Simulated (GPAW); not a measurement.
# A GW run on Ba2NF (R-3m) in GPAW, with inputs changed

Aim: change inputs of a GW run on Ba2NF (R-3m) and see what moves.

Method: LDA and many-body steps on it, plane waves, in GPAW 26.7.0.

## Step 1: The structure

Symmetry: R-3m, No. 166, trigonal system. Conventional cell: a = 4.022 Å, b = 4.022 Å, c = 20.025 Å, α = 90.00°, β = 90.00°, γ = 120.00°. Nearest to Ba lie 3 N at 2.77 Å and 3 F at 2.95 Å. Nearest to N lie 6 Ba at 2.77 Å. F has 6 Ba at 2.95 Å nearest. Farther neighbours and most contacts between anions are not listed.

Structure file:

```xyz
4
Lattice="2.0108 1.1609 6.6751 -2.0108 1.1609 6.6751 0.0000 -2.3219 6.6751" Properties=species:S:1:pos:R:3 pbc="T T T"
Ba    0.0000    0.0000   15.1720
Ba    0.0000    0.0000    4.8533
N     0.0000    0.0000   10.0127
F     0.0000    0.0000    0.0000
```

The cell and positions are those that the Materials Project relaxed with its own functionals (PBE, PBE+U or r2SCAN), kept fixed. Spin-orbit coupling is left out unless a step names it.

## Step 2: Base

This step: GPAW 26.7.0; G0W0 on LDA, plane waves, PAW.

G0W0 replaces the xc potential by the self-energy, built once from these orbitals. Only a window of levels is corrected, while the sums run over the empty bands that the input names.

File run.py:

```python
import json
import numpy as np
from gpaw.mpi import world
from gpaw.response.g0w0 import G0W0

gw = G0W0('full.gpw',
    filename='gw',
    kpts=[0, 10],
    bands=(14, 18),
    ecut=30,
    nbands=34,
    integrate_gamma='WS',
    ppa=True)
gw.calculate()
res = {mode: {k: v for k, v in r.items() if k != 'sigma_eskwn'}
       for mode, r in gw.all_results.items()}

if world.rank == 0:
    with open('result.json', 'w') as f:
        json.dump(res, f, default=lambda x: x.tolist())
```

Run with:

```sh
$ mpirun -n 4 gpaw python run.py
```

Numbers of over 12 decimals in the logs are rounded to 6 here.

Log:

```text
Using integrator: PointIntegrator
FrequencyGridDescriptor(from 0.000+0.000j to 0.000+27.211j eV, 2 points)
Nonperiodic BCs:  [False False False]
Using integrator: PointIntegrator
FrequencyGridDescriptor(from 0.000+0.000j to 0.000+27.211j eV, 2 points)
Nonperiodic BCs:  [False False False]
  ___  _ _ _
 |   || | | |
 | | || | | |
 |__ ||_____|
 |___|

BZ k-points: Symmetries present (total): 12

  [... matrices ...]
64 k-points: 4 x 4 x 4 Monkhorst-Pack grid + [1/8,1/8,1/8]
13 k-points in the irreducible part of the Brillouin zone
       k-points in crystal coordinates                weights
   0:     0.00000000    0.00000000    0.00000000          1/64
   1:     0.25000000    0.00000000   -0.25000000          6/64
   2:     0.25000000    0.00000000    0.00000000          6/64
   3:     0.25000000    0.25000000   -0.25000000          6/64
   4:     0.25000000    0.25000000    0.00000000          6/64
   5:     0.25000000    0.25000000    0.25000000          2/64
   6:     0.50000000    0.00000000    0.00000000          3/64
   7:     0.50000000    0.25000000   -0.25000000          6/64
   8:     0.50000000    0.25000000    0.00000000         12/64
   9:     0.50000000    0.25000000    0.25000000          6/64
          ...
  12:     0.50000000    0.50000000    0.50000000          1/64

Distributing spins, k-points and bands (1 x 2 x 4) over 4 processes
Number of blocks: 1

Quasi particle states:
k-points (IBZ indices): [0, 10]
Band range: (14, 18)
  [... matrices ...]
Computational parameters:
Plane wave cut-off: 30 eV
Number of bands: 34
Coulomb cutoff: None
Broadening: 0.1 eV

fxc modes: GW
Kernel: RPA
Using Godby-Needs plasmon-pole approximation:
  Fitting energy: i*E0, E0 = 1.000 Hartree
Summing all q:

Calculating screened Coulomb potential
No Coulomb truncation
FrequencyGridDescriptor(from 0.000+0.000j to 0.000+27.211j eV, 2 points)
Removing empty qpoint cache files...

Calculating chi0 body with:
    Ground state adapter containing:
    Number of spins: 1
    Number of kpoints: 64
    Number of irreducible kpoints: 13
    Number of completely occupied states: 16
    Number of partially occupied states: 16
    Occupied states memory: 15.625 M / cpu

    Linear response parametrization:
    q_c: [0.0, 0.0, 0.0]
    Number of frequency points: 2
    Planewave cutoff: 30.0
    Number of bands: 34
    Number of planewaves: 29
    Broadening (eta): 1e-06
    comm.size: 4
    kncomm.size: 4
    blockcomm.size: 1

    Memory estimate of potentially large arrays:
        chi0_wGG: 0.025665 M / cpu
Integrating chi0 body.

Symmetries of q_c:
    Direct symmetries (Uq -> q): 12
    Indirect symmetries (TUq -> q): 0
In total 12 allowed symmetries.

  [... matrices ...]
13 groups of equivalent kpoints. 79.6875% reduction.

Integral kind: response function
Integrating chi0 head and wings.

Symmetries of q_c:
    Direct symmetries (Uq -> q): 12
    Indirect symmetries (TUq -> q): 0
In total 12 allowed symmetries.

  [... matrices ...]
13 groups of equivalent kpoints. 79.6875% reduction.

Integral kind: response function wings

Calculating chi0 body with:
    Ground state adapter containing:
    Number of spins: 1
    Number of kpoints: 64
    Number of irreducible kpoints: 13
    Number of completely occupied states: 16
    Number of partially occupied states: 16
    Occupied states memory: 15.625 M / cpu

    Linear response parametrization:
[... the further q-points ...]

Results:
f:      Occupation numbers
eps:     KS-eigenvalues [eV]
vxc:     KS vxc [eV]
exx:     Exact exchange [eV]
sigma:   Self-energies [eV]
dsigma:  Self-energy derivatives
Z:       Renormalization factors
qp:      QP-energies [eV]

k-point 0 (0): (0.000, 0.000, 0.000)                GW
band       f     eps     vxc     exx   sigma  dsigma       Z      qp
                                                                   GW
  14   1.000   6.630 -15.514 -18.520   3.741  -0.316   0.760   7.189
  15   1.000   6.630 -15.514 -18.520   3.743  -0.316   0.760   7.190
  16   0.000   8.496 -10.729  -6.258  -2.874  -0.194   0.837   9.834
  17   0.000  10.354 -10.994  -5.752  -2.971  -0.196   0.836  12.252

k-point 1 (10): (0.500, 0.500, 0.000)                GW
band       f     eps     vxc     exx   sigma  dsigma       Z      qp
                                                                   GW
  14   1.000   6.862 -15.983 -18.927   3.711  -0.309   0.764   7.448
  15   1.000   6.999 -16.190 -19.053   3.598  -0.301   0.768   7.564
  16   0.000   7.909  -9.720  -5.183  -2.787  -0.195   0.837   9.374
  17   0.000  10.659 -13.955  -9.245  -2.530  -0.237   0.808  12.421
```

Run time: 63 s. Hardware: 4 MPI ranks of Arm Neoverse V1, shared host; peak memory 2.6 GiB.

This step gave:

- G0W0 gap on the points computed: 1.810 eV
- least direct G0W0 gap on the computed points: 1.810 eV
- Z at the valence top: 0.7685
- Z at the conduction bottom: 0.8371
- starting gap on the mesh: 0.9100 eV
- k of the valence top: 0.5, 0.5, 0
- k of the conduction bottom: 0.5, 0.5, 0

The gap on the mesh goes from 0.91 eV to 1.81 eV, a correction of +0.90 eV.

## Step 3: Low response cutoff

run.py, as its differences from that of step 2:

```diff
@@ -9,4 +9,4 @@
     bands=(14, 18),
-    ecut=30,
-    nbands=34,
+    ecut=10,
+    nbands=53,
     integrate_gamma='WS',
```

Run with:

```sh
$ mpirun -n 4 gpaw python run.py
```

Log:

```text
Using integrator: PointIntegrator
FrequencyGridDescriptor(from 0.000+0.000j to 0.000+27.211j eV, 2 points)
Nonperiodic BCs:  [False False False]
Using integrator: PointIntegrator
FrequencyGridDescriptor(from 0.000+0.000j to 0.000+27.211j eV, 2 points)
Nonperiodic BCs:  [False False False]
  ___  _ _ _
 |   || | | |
 | | || | | |
 |__ ||_____|
 |___|

BZ k-points: Symmetries present (total): 12

  [... matrices ...]
64 k-points: 4 x 4 x 4 Monkhorst-Pack grid + [1/8,1/8,1/8]
13 k-points in the irreducible part of the Brillouin zone
       k-points in crystal coordinates                weights
   0:     0.00000000    0.00000000    0.00000000          1/64
   1:     0.25000000    0.00000000   -0.25000000          6/64
   2:     0.25000000    0.00000000    0.00000000          6/64
[...]
9:     0.50000000    0.25000000    0.25000000          6/64
          ...
  12:     0.50000000    0.50000000    0.50000000          1/64

Distributing spins, k-points and bands (1 x 2 x 4) over 4 processes
Number of blocks: 1

Quasi particle states:
k-points (IBZ indices): [0, 10]
Band range: (14, 18)
  [... matrices ...]
Computational parameters:
Plane wave cut-off: 10 eV
Number of bands: 53
Coulomb cutoff: None
Broadening: 0.1 eV

fxc modes: GW
Kernel: RPA
Using Godby-Needs plasmon-pole approximation:
  Fitting energy: i*E0, E0 = 1.000 Hartree
Summing all q:

Calculating screened Coulomb potential
No Coulomb truncation
FrequencyGridDescriptor(from 0.000+0.000j to 0.000+27.211j eV, 2 points)
Removing empty qpoint cache files...

Calculating chi0 body with:
    Ground state adapter containing:
    Number of spins: 1
    Number of kpoints: 64
    Number of irreducible kpoints: 13
    Number of completely occupied states: 16
    Number of partially occupied states: 16
[...]
Number of frequency points: 2
    Planewave cutoff: 10.0
    Number of bands: 53
    Number of planewaves: 3
    Broadening (eta): 1e-06
    comm.size: 4
    kncomm.size: 4
    blockcomm.size: 1

    Memory estimate of potentially large arrays:
        chi0_wGG: 0.000274658 M / cpu
Integrating chi0 body.

Symmetries of q_c:
    Direct symmetries (Uq -> q): 12
    Indirect symmetries (TUq -> q): 0
In total 12 allowed symmetries.

  [... matrices ...]
13 groups of equivalent kpoints. 79.6875% reduction.

Integral kind: response function
Integrating chi0 head and wings.

Symmetries of q_c:
    Direct symmetries (Uq -> q): 12
    Indirect symmetries (TUq -> q): 0
In total 12 allowed symmetries.

  [... matrices ...]
13 groups of equivalent kpoints. 79.6875% reduction.

Integral kind: response function wings

Calculating chi0 body with:
    Ground state adapter containing:
    Number of spins: 1
    Number of kpoints: 64
    Number of irreducible kpoints: 13
    Number of completely occupied states: 16
    Number of partially occupied states: 16
    Occupied states memory: 15.625 M / cpu

    Linear response parametrization:
[... the further q-points ...]

Results:
f:      Occupation numbers
eps:     KS-eigenvalues [eV]
vxc:     KS vxc [eV]
exx:     Exact exchange [eV]
sigma:   Self-energies [eV]
dsigma:  Self-energy derivatives
Z:       Renormalization factors
qp:      QP-energies [eV]

k-point 0 (0): (0.000, 0.000, 0.000)                GW
band       f     eps     vxc     exx   sigma  dsigma       Z      qp
                                                                   GW
  14   1.000   6.630 -15.514 -18.520   3.050  -0.231   0.812   6.666
  15   1.000   6.630 -15.514 -18.520   3.050  -0.231   0.812   6.666
  16   0.000   8.496 -10.729  -6.258  -3.169  -0.183   0.845   9.597
[...]
k-point 1 (10): (0.500, 0.500, 0.000)                GW
band       f     eps     vxc     exx   sigma  dsigma       Z      qp
                                                                   GW
[...]
16   0.000   7.909  -9.720  -5.183  -3.190  -0.184   0.844   9.046
  17   0.000  10.659 -13.955  -9.245  -3.154  -0.198   0.834  11.957
```

The job ended after 1.7 min (4 MPI ranks; peak memory 2.6 GiB; 7 min of CPU time).

Numbers from this step:

```yaml
g0w0_gap_on_the_points_computed: 1.960 eV
least_direct_g0w0_gap_on_the_computed_points: 1.960 eV
z_at_the_valence_top: 0.8183
z_at_the_conduction_bottom: 0.8443
starting_gap_on_the_mesh: 0.9100 eV
k_of_the_valence_top: 0.5, 0.5, 0
k_of_the_conduction_bottom: 0.5, 0.5, 0
```

## Step 4: Unknown treatment of q = 0

run.py, as its differences from that of step 3:

```diff
@@ -9,5 +9,5 @@
     bands=(14, 18),
-    ecut=10,
+    ecut=40,
     nbands=53,
-    integrate_gamma='WS',
+    integrate_gamma='analytic',
     ppa=True)
```

Run with:

```sh
$ mpirun -n 4 gpaw python run.py
```

Log:

```text

--- the script ended with ---
KeyError: 'analytic'
```

Run time: 12 s. Hardware: 4 MPI ranks; peak memory 0.48 GiB.

The run stopped with an error after 12 s.

The fault put into this input: unknown treatment of q = 0.

## Step 5: Side by side

Times are wall times on 4 MPI ranks of Arm Neoverse V1, shared host, good to a factor of about two.

| run | mesh | bands | screening cutoff (eV) | DFT gap (eV) | gap on the mesh (eV) | direct (eV) | time |
| --- | --- | --- | --- | --- | --- | --- | --- |
| base | 4×4×4 | 34 | 30 | 0.910 | 1.810 | 1.810 | 63 s |
| low response cutoff | 4×4×4 | 53 | 10 | 0.910 | 1.960 | 1.960 | 1.7 min |

## Step 6: Outcome

| Quantity | Value |
| --- | --- |
| base | 1.810 eV |
| low response cutoff | 1.960 eV |
| known limits | not at the basis limit; no spin-orbit coupling |

In words: Low response cutoff: +0.150 eV against base (keys changed: ecut_chi and nbands; the shift is their joint effect). Bands and cutoff are finite, so the gap is not at the basis limit. The miss can reach some tenths of an eV and take either sign; the mesh is an error of its own. These stock PAW sets were not made for GW. In the G0W0 runs levels were corrected at 2 k points alone, so a gap called «on the mesh» is the least over those, and an edge elsewhere would be missed. The many-body steps are scalar-relativistic: spin-orbit coupling is not in them.

[Paths, hosts, dates, memory and timing lines, banners, echoed tables and standing remarks are left out of the program output.]

[Logs are printed without paths, hosts, clocks, repeated set-up lines and the standing remarks that a program may print on its own settings, such as how far it seeks lower states.]

[Runs of the session that timed out or met a known fault of the program may be left out.]

[Hosts, paths, dates, database ids (printed as entryN), source tags and the programs' standing remarks are cut or masked in the printed files.]
